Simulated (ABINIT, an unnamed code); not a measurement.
# How the form of the self-energy moves the gap of LiTaO3 (R3c)

Aim: compare treatments of exchange, screening and correlation for the gap of LiTaO3 (R3c).

Method: LDA and many-body steps on it, plane waves, in ABINIT 10.8.3.

### Step 1. Starting point

The structure is trigonal, space group R3c (No. 161). The conventional cell has a = 5.154 Å, b = 5.154 Å, c = 13.783 Å, α = 90.00°, β = 90.00°, γ = 120.00°. Li has 6 O at 2.04 to 2.31 Å nearest. Nearest to Ta lie 6 O at 1.91 to 2.07 Å. Nearest to O lie 2 Ta at 1.91 to 2.07 Å and 2 Li at 2.04 to 2.31 Å. Farther neighbours and most contacts between anions are not listed.

The cell and positions come from the Crystallography Open Database and are kept as given unless a step says otherwise. Spin-orbit coupling is left out unless a step names it.

### Step 2. Empty states on the mesh, 4×4×4 mesh, 569 bands

This step: ABINIT 10.8.3; DFT, LDA, plane waves, norm-conserving pseudopotentials.

The sums over transitions need many empty states on a uniform mesh; this step solves for them.

run.abi reads:

```
acell 3*1.0 Angstrom
rprim 
  2.576999999999 1.487831643701 4.594333333300
  -2.576999999999 1.487831643701 4.594333333300
  -0.000000000000 -2.975663287402 4.594333333300
ntypat 3
znucl 3 73 8
natom 10
typat 1 1 2 2 3 3 3 3 3 3
xred 
  0.280800000000 0.280800000000 0.280800000000
  0.780800000000 0.780800000000 0.780800000000
  0.000900000000 0.000900000000 0.000900000000
  0.500900000000 0.500900000000 0.500900000000
  0.119270000000 0.363700000000 0.726430000000
  0.726430000000 0.119270000000 0.363700000000
  0.363700000000 0.726430000000 0.119270000000
  0.226430000000 0.863700000000 0.619270000000
  0.863700000000 0.619270000000 0.226430000000
  0.619270000000 0.226430000000 0.863700000000
pp_dirpath "pseudos"
pseudos "Li.upf, Ta.upf, O.upf"
ecut 36
ngkpt 4 4 4
nshiftk 1
shiftk 0 0 0
kptopt 1
chksymbreak 0
iscf -2
irdden 1
istwfk *1
nband 569
nbdbuf 50
tolwfr 1e-09
nstep 60
prtvol 0
indata_prefix "in"
outdata_prefix "out"
tmpdata_prefix "tmp"
```

Run with:

```console
$ OMP_NUM_THREADS=1 mpirun -n 13 abinit run.abi > log
```

Numbers of over 12 decimals in the logs are rounded to 6 here.

The log of the run:

```text
.Version 10.8.3 of ABINIT. v10.8.2 released Aug 2026.

 Symmetries : space group R3 c (#161); Bravais hR (rhombohedral)
[... echo of the input left out ...]
== DATASET  1 ==================================================================
-   mpi_nproc: 13, omp_nthreads: 1 (-1 if OMP is not activated)

--- !DatasetInfo
iteration_state: {dtset: 1, }
dimensions: {natom: 10, nkpt: 13, mband: 569, nsppol: 1, nspinor: 1, nspden: 1, mpw: 7373, }
cutoff_energies: {ecut:  36.0, pawecutdg:  -1.0, }
[...]
5.91076    5.91289    5.92971    5.95067    5.95069    5.97955    5.99717    5.99737
   6.02092    6.04445    6.04696    6.04773    6.05097    6.05690    6.06492    6.08460
   6.13068
 prteigrs : prtvol=0 or 1, do not print more k-points.

== END DATASET(S) ==============================================================
================================================================================

 -outvars: echo values of variables after computation  --------
            nband         569
             nkpt          13
          spgroup         161
 [... the other variables as echoed above ...]

 Calculation completed.
```

It took 5.9 min on 13 MPI ranks of Arm Neoverse V2, shared host; peak memory 2.2 GiB; 77 min of CPU time.

Numbers from this step:

```
gap                                                           : 3.817 eV
k of the valence top                                          : 0, 0, 0
k of the conduction bottom                                    : 0, 0, 0
least direct gap                                              : 3.817 eV
k points computed                                             : 13
lowest point of the top converged band, above the valence top : 149.0610 eV
```

On this mesh the gap is 3.817 eV.

The density comes from a self-consistent run that is not shown.

### Step 3. Screening, 4×4×4 mesh, 232 bands, screening to 141.5 eV

The RPA dielectric matrix is built and inverted for each q.

This step: RPA screening on LDA, plane waves, norm-conserving pseudopotentials.

run.abi, as its differences from that of step 2:

```diff
@@ -28,10 +28,11 @@
 chksymbreak 0
-iscf -2
-irdden 1
 istwfk *1
-nband 569
-nbdbuf 50
-tolwfr 1e-09
-nstep 60
-prtvol 0
+occopt 1
+irdwfk 1
+optdriver 3
+nband 232
+ecuteps 5.2
+inclvkb 2
+awtr 1
+symchi 1
 indata_prefix "in"
```

Run with:

```console
$ OMP_NUM_THREADS=1 mpirun -n 16 abinit run.abi > log
```

The log of the run:

```text
.Version 10.8.3 of ABINIT. v10.8.2 released Aug 2026.

 Symmetries : space group R3 c (#161); Bravais hR (rhombohedral)
[... echo of the input left out ...]
== DATASET  1 ==================================================================
-   mpi_nproc: 16, omp_nthreads: 1 (-1 if OMP is not activated)

--- !DatasetInfo
iteration_state: {dtset: 1, }
dimensions: {natom: 10, nkpt: 13, mband: 232, nsppol: 1, nspinor: 1, nspden: 1, mpw: 7373, }
cutoff_energies: {ecut:  36.0, pawecutdg:  -1.0, }
electrons: {nelect:   6.80000000E+01, charge:   0.00000000E+00, occopt:   1.00000000E+00, tsmear:   1.00000000E-02, }

 SCREENING: Calculation of the susceptibility and dielectric matrices

 Based on a program developped by R.W. Godby, V. Olevano, G. Onida, and L. Reining.
 Incorporated in ABINIT by V. Olevano, G.-M. Rignanese, and M. Torrent.
.Using double precision arithmetic ; gwpc =  8

[... cell and pseudopotentials left out ...]
--------------------------------------------------------------------------------

 ==== K-mesh for the wavefunctions ====
 Number of points in the irreducible wedge :    13
[... list of points left out ...]
 Together with  6 symmetry operations and time-reversal symmetry
 yields    64 points in the full Brillouin Zone.

 ==== Q-mesh for the screening function ====
 Number of points in the irreducible wedge :    13
[... list of points left out ...]
 Together with  6 symmetry operations and time-reversal symmetry
 yields    64 points in the full Brillouin Zone.

 setmesh: FFT mesh size selected  =    40x   40x   40
          total number of points  =        64000

 vcoul_init : cutoff-mode = AUXILIARY_FUNCTION
 q-points for optical limit:   1
     1)      0.000010    0.000020    0.000030

- screening: taking advantage of time-reversal symmetry
- Maximum band index for partially occupied states nbvw = 34
- Remaining bands to be divided among processors   nbcw = 198
- Number of bands treated by each node ~12

 Number of electrons calculated from density =   68.0000; Expected =   68.0000
 average of density, n =  0.095339
 r_s =    1.3579
 omega_plasma =   29.7845 [eV]

 calculating chi0 at frequencies [eV] :
  1    0.000000E+00    0.000000E+00
  2    0.000000E+00    2.978453E+01

--------------------------------------------------------------------------------
  q-point number  1        q = ( 0.000000, 0.000000, 0.000000) [r.l.u.]
--------------------------------------------------------------------------------
[... chi0 elements left out ...]
 For q-point:  0.000010 0.000020 0.000030
  dielectric constant =   4.9194
  dielectric constant without local fields =   5.3449

  Average fulfillment of the sum rule on Im[epsilon] for q-point    1 :     73.03  [%]
[... wings left out ...]
  q-point number  2        q = ( 0.250000, 0.000000, 0.000000) [r.l.u.]
--------------------------------------------------------------------------------
[... chi0 elements left out ...]
  Average fulfillment of the sum rule on Im[epsilon] for q-point    2 :     81.48  [%]

 [... 11 further q-points ...]
```

The job ended after 5 min (16 MPI ranks; peak memory 14 GiB; 80 min of CPU time).

This step gave:

* ε∞ with local fields, on this mesh, along the program's q direction: 4.919
* the same without local fields: 5.345
* plasma frequency: 29.78 eV
* plane waves in the screening matrix: 405

Local fields lower ε∞ by 8 %.

### Step 4. G0W0, Godby-Needs plasmon pole

The self-energy is evaluated for the states that the input lists, and the levels follow from it, in one-shot runs by the linearised quasiparticle equation.

This step: G0W0 on LDA, plane waves, norm-conserving pseudopotentials.

run.abi, as its differences from that of step 3:

```diff
@@ -31,8 +31,15 @@
 irdwfk 1
-optdriver 3
+optdriver 4
 nband 232
+gwcalctyp 0
+ecutsigx 36
+symsigma 1
+nkptgw 1
+kptgw 
+  0.0000000000 0.0000000000 0.0000000000
+bdgw 
+  33 36
 ecuteps 5.2
-inclvkb 2
-awtr 1
-symchi 1
+irdscr 1
+ppmodel 1
 indata_prefix "in"
```

The log of the run:

```text
.Version 10.8.3 of ABINIT. v10.8.2 released Aug 2026.

 Symmetries : space group R3 c (#161); Bravais hR (rhombohedral)
[... echo of the input left out ...]
== DATASET  1 ==================================================================
-   mpi_nproc: 16, omp_nthreads: 1 (-1 if OMP is not activated)

--- !DatasetInfo
iteration_state: {dtset: 1, }
dimensions: {natom: 10, nkpt: 13, mband: 232, nsppol: 1, nspinor: 1, nspden: 1, mpw: 7373, }
cutoff_energies: {ecut:  36.0, pawecutdg:  -1.0, }
electrons: {nelect:   6.80000000E+01, charge:   0.00000000E+00, occopt:   1.00000000E+00, tsmear:   1.00000000E-02, }

 SIGMA: Calculation of the GW corrections

 Based on a program developped by R.W. Godby, V. Olevano, G. Onida, and L. Reining.
 Incorporated in ABINIT by V. Olevano, G.-M. Rignanese, and M. Torrent.
.Using double precision arithmetic ; gwpc =  8

[... cell and pseudopotentials left out ...]
--------------------------------------------------------------------------------

 ==== K-mesh for the wavefunctions ====
 Number of points in the irreducible wedge :    13
[... list of points left out ...]
 Together with  6 symmetry operations and time-reversal symmetry
 yields    64 points in the full Brillouin Zone.

 ==== Q-mesh for screening function ====
 Number of points in the irreducible wedge :    13
[... list of points left out ...]
 Together with  6 symmetry operations and time-reversal symmetry
 yields    64 points in the full Brillouin Zone.

 vcoul_init : cutoff-mode = AUXILIARY_FUNCTION
 q-points for optical limit:   1
     1)      0.000010    0.000020    0.000030
 setmesh: FFT mesh size selected  =    60x   60x   60
          total number of points  =       216000

 Number of electrons calculated from density =   68.0000; Expected =   68.0000
 average of density, n =  0.095339
 r_s =    1.3579
 omega_plasma =   29.7845 [eV]

 === KS Band Gaps ===
  >>>> For spin  1
   Minimum direct gap =   3.8169 [eV], located at k-point      :   0.0000  0.0000  0.0000
   Fundamental gap    =   3.8169 [eV], Top of valence bands at :   0.0000  0.0000  0.0000
                                       Bottom of conduction at :   0.0000  0.0000  0.0000
 SIGMA fundamental parameters:
 PLASMON POLE MODEL  1
 number of plane-waves for SigmaX                 7325
 number of plane-waves for SigmaC and W            405
 number of plane-waves for wavefunctions          7325
 number of bands                                   232
 number of independent spin polarizations            1
 number of spinorial components                      1
 number of k-points in IBZ                          13
 number of q-points in IBZ                          13
 number of symmetry operations                       6
 number of k-points in BZ                           64
 number of q-points in BZ                           64
 number of frequencies for dSigma/dE                 9
 frequency step for dSigma/dE [eV]                0.25
 number of omega for Sigma on real axis              0
 max omega for Sigma on real axis  [eV]           0.00
 zcut for avoiding poles [eV]                     0.10

 EPSILON^-1 parameters (SCR file):
 dimension of the eps^-1 matrix on file            405
 dimension of the eps^-1 matrix used               405
 number of plane-waves for wavefunctions          7325
 number of bands                                   232
 number of q-points in IBZ                          13
 number of frequencies                               2
 number of real frequencies                          1
 number of imag frequencies                          1

 matrix elements of self-energy operator (all in [eV])

 Perturbative Calculation

--- !SelfEnergy_ee
iteration_state: {dtset: 1, }
kpoint     : [   0.000,    0.000,    0.000, ]
spin       : 1
KS_gap     :    3.817
QP_gap     :    5.720
Delta_QP_KS:    1.903
data: !SigmaeeData |
     Band     E0 <VxcDFT>   SigX SigC(E0)      Z dSigC/dE  Sig(E)    E-E0       E
       33   3.889 -19.694 -24.906   4.647   0.779  -0.284 -20.134  -0.440   3.449
       34   3.889 -19.694 -24.906   4.647   0.779  -0.284 -20.134  -0.440   3.449
       35   7.706 -15.964  -9.978  -4.218   0.828  -0.208 -14.500   1.463   9.169
       36   7.706 -15.964  -9.978  -4.218   0.828  -0.208 -14.500   1.463   9.169

== END DATASET(S) ==============================================================
================================================================================

 -outvars: echo values of variables after computation  --------
           etotal      0.0000000000E+00
            nband         232
             nkpt          13
          spgroup         161
 [... the other variables as echoed above ...]

 Calculation completed.
```

Run time: 9.2 s. Hardware: 16 MPI ranks; peak memory 6.5 GiB; 2.4 min of CPU time.

Numbers from this step:

```
G0W0 gap on the points computed              : 5.720 eV
starting gap on the mesh                     : 3.817 eV
k of the valence top                         : 0, 0, 0
k of the conduction bottom                   : 0, 0, 0
Z at the valence top                         : 0.779
Z at the conduction bottom                   : 0.828
least direct G0W0 gap on the computed points : 5.720 eV
```

The gap on the mesh goes from 3.82 eV to 5.72 eV, a correction of +1.90 eV.

### Step 5. G0W0, Hybertsen-Louie plasmon pole

run.abi, as its differences from that of step 4:

```diff
@@ -43,3 +43,3 @@
 irdscr 1
-ppmodel 1
+ppmodel 2
 indata_prefix "in"
```

The log of the run:

```text
.Version 10.8.3 of ABINIT. v10.8.2 released Aug 2026.

 Symmetries : space group R3 c (#161); Bravais hR (rhombohedral)
[... echo of the input left out ...]
== DATASET  1 ==================================================================
-   mpi_nproc: 16, omp_nthreads: 1 (-1 if OMP is not activated)

--- !DatasetInfo
iteration_state: {dtset: 1, }
dimensions: {natom: 10, nkpt: 13, mband: 232, nsppol: 1, nspinor: 1, nspden: 1, mpw: 7373, }
cutoff_energies: {ecut:  36.0, pawecutdg:  -1.0, }
electrons: {nelect:   6.80000000E+01, charge:   0.00000000E+00, occopt:   1.00000000E+00, tsmear:   1.00000000E-02, }

 SIGMA: Calculation of the GW corrections

 Based on a program developped by R.W. Godby, V. Olevano, G. Onida, and L. Reining.
 Incorporated in ABINIT by V. Olevano, G.-M. Rignanese, and M. Torrent.
.Using double precision arithmetic ; gwpc =  8

[... cell and pseudopotentials left out ...]
--------------------------------------------------------------------------------

 ==== K-mesh for the wavefunctions ====
 Number of points in the irreducible wedge :    13
[... list of points left out ...]
 Together with  6 symmetry operations and time-reversal symmetry
 yields    64 points in the full Brillouin Zone.

 ==== Q-mesh for screening function ====
 Number of points in the irreducible wedge :    13
[... list of points left out ...]
 Together with  6 symmetry operations and time-reversal symmetry
 yields    64 points in the full Brillouin Zone.

 vcoul_init : cutoff-mode = AUXILIARY_FUNCTION
 q-points for optical limit:   1
     1)      0.000010    0.000020    0.000030
 setmesh: FFT mesh size selected  =    60x   60x   60
          total number of points  =       216000

 Number of electrons calculated from density =   68.0000; Expected =   68.0000
[...]
number of k-points in IBZ                          13
 number of q-points in IBZ                          13
 number of symmetry operations                       6
 number of k-points in BZ                           64
 number of q-points in BZ                           64
 number of frequencies for dSigma/dE                 9
 frequency step for dSigma/dE [eV]                0.25
 number of omega for Sigma on real axis              0
 max omega for Sigma on real axis  [eV]           0.00
 zcut for avoiding poles [eV]                     0.10

 EPSILON^-1 parameters (SCR file):
 dimension of the eps^-1 matrix on file            405
 dimension of the eps^-1 matrix used               405
 number of plane-waves for wavefunctions          7325
 number of bands                                   232
 number of q-points in IBZ                          13
 number of frequencies                               2
 number of real frequencies                          1
 number of imag frequencies                          1

 matrix elements of self-energy operator (all in [eV])

 Perturbative Calculation

--- !SelfEnergy_ee
iteration_state: {dtset: 1, }
kpoint     : [   0.000,    0.000,    0.000, ]
spin       : 1
KS_gap     :    3.817
QP_gap     :    6.125
Delta_QP_KS:    2.308
data: !SigmaeeData |
     Band     E0 <VxcDFT>   SigX SigC(E0)      Z dSigC/dE  Sig(E)    E-E0       E
       33   3.889 -19.694 -24.906   4.134   0.843  -0.186 -20.603  -0.909   2.980
       34   3.889 -19.694 -24.906   4.134   0.843  -0.186 -20.603  -0.909   2.980
       35   7.706 -15.964  -9.978  -4.371   0.867  -0.153 -14.564   1.400   9.106
       36   7.706 -15.964  -9.978  -4.371   0.867  -0.153 -14.564   1.400   9.106

== END DATASET(S) ==============================================================
================================================================================

 -outvars: echo values of variables after computation  --------
           etotal      0.0000000000E+00
            nband         232
             nkpt          13
          spgroup         161
 [... the other variables as echoed above ...]

 Calculation completed.
```

Elapsed: 8.8 s, on 16 MPI ranks; peak memory 5.2 GiB.

This step gave:

* G0W0 gap on the points computed: 6.126 eV
* starting gap on the mesh: 3.817 eV
* k of the valence top: 0, 0, 0
* k of the conduction bottom: 0, 0, 0
* Z at the valence top: 0.843
* Z at the conduction bottom: 0.867
* least direct G0W0 gap on the computed points: 6.126 eV

Against G0W0 in ABINIT (4×4×4 mesh, 232 bands, screening to 141.5 eV, Godby-Needs plasmon pole), the gap moves by +0.406 eV.

### Step 6. G0W0, Engel-Farid plasmon pole

run.abi, as its differences from that of step 5:

```diff
@@ -43,3 +43,3 @@
 irdscr 1
-ppmodel 2
+ppmodel 4
 indata_prefix "in"
```

The log of the run:

```text
.Version 10.8.3 of ABINIT. v10.8.2 released Aug 2026.

 Symmetries : space group R3 c (#161); Bravais hR (rhombohedral)
[... echo of the input left out ...]
== DATASET  1 ==================================================================
-   mpi_nproc: 16, omp_nthreads: 1 (-1 if OMP is not activated)

--- !DatasetInfo
iteration_state: {dtset: 1, }
dimensions: {natom: 10, nkpt: 13, mband: 232, nsppol: 1, nspinor: 1, nspden: 1, mpw: 7373, }
cutoff_energies: {ecut:  36.0, pawecutdg:  -1.0, }
[...]
34   3.889 -19.694 -24.906   4.482   0.795  -0.257 -20.274  -0.580   3.309
       35   7.706 -15.964  -9.978  -4.345   0.838  -0.193 -14.589   1.374   9.080
       36   7.706 -15.964  -9.978  -4.345   0.838  -0.193 -14.589   1.374   9.080

== END DATASET(S) ==============================================================
================================================================================

 -outvars: echo values of variables after computation  --------
           etotal      0.0000000000E+00
            nband         232
             nkpt          13
          spgroup         161
 [... the other variables as echoed above ...]

 Calculation completed.
```

It took 9.8 s on 16 MPI ranks; peak memory 5.2 GiB.

Numbers from this step:

```yaml
g0w0_gap_on_the_points_computed: 5.771 eV
starting_gap_on_the_mesh: 3.817 eV
k_of_the_valence_top: 0, 0, 0
k_of_the_conduction_bottom: 0, 0, 0
least_direct_g0w0_gap_on_the_computed_points: 5.771 eV
```

Against G0W0 in ABINIT (4×4×4 mesh, 232 bands, screening to 141.5 eV, Godby-Needs plasmon pole), the gap moves by +0.051 eV.

(Continued in part 2 of 2.)

[Paths, hosts, dates, memory and timing lines, banners, echoed tables and standing remarks are left out of the program output.]

[Logs are printed without paths, hosts, clocks, repeated set-up lines and the standing remarks that a program may print on its own settings, such as how far it seeks lower states.]

[Runs of the session that timed out or met a known fault of the program may be left out.]

[Hosts, paths, dates, database ids (printed as entryN), source tags and the programs' standing remarks are cut or masked in the printed files.]

[G0W0 gaps are taken among the corrected bands and points alone; a level outside them can change the order at an edge.]

[Where the unnamed code stands beside ABINIT at settings called matched, ABINIT's density can come from a denser mesh and the files from another edition; pairs whose starting gaps differed by over 0.03 eV were left out, so agreement reads better than it is.]
